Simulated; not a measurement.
Entries from a set of simulations; values are calculated unless marked as measured.

```
! title: Magnetic state of CoGe from several starts
! method: PBEsol; plane-wave spin-polarised DFT, collinear, default PAW files, self-consistent single point (and 1 further level or step)
! program: unnamed code
! settings of one run: cutoff 420 eV, 8×8×8 k-mesh, Fermi-Dirac occupations, smearing width 0.05 eV, search for lower states off, start orbitals atoms
! cost: 2 runs, 3.4 min in all on 4 threads of Arm Neoverse V1, shared host (the runs of this entry)
! notes: The program’s warnings: seeded moment not kept. Functional: PBEsol. The cell is a computed entry of a database, at its computed volume; whether it is the phase that this substance takes at low temperature was not checked, so the results belong to this structure alone. The program’s own search for lower states was off in the run that this rests on.
! lowest state found: non-magnetic
! starts that kept a moment: 0 of 2
CELL_PARAMETERS angstrom
4.57947 0.00000 0.00000
0.00000 4.57947 0.00000
0.00000 0.00000 4.57947
ATOMIC_POSITIONS crystal
Co 0.13683 0.13683 0.13683
Co 0.36317 0.86317 0.63683
Co 0.63683 0.36317 0.86317
Co 0.86317 0.63683 0.36317
Ge 0.83981 0.83981 0.83981
Ge 0.66019 0.16019 0.33981
Ge 0.33981 0.66019 0.16019
Ge 0.16019 0.33981 0.66019
```

[Logs and program files are shortened in this print: banners, set-up blocks, solver, clock and traceback lines can be left out without a mark of their own.]

[Logs are printed without paths, hosts, clocks, repeated set-up lines and the standing remarks that a program may print on its own settings, such as how far it seeks lower states.]

[Hosts, paths, dates, database ids (printed as entryN), source tags and the programs' standing remarks are cut or masked in the printed files.]

[Where a cell is said to come from a database of computed structures, the database is the Materials Project.]
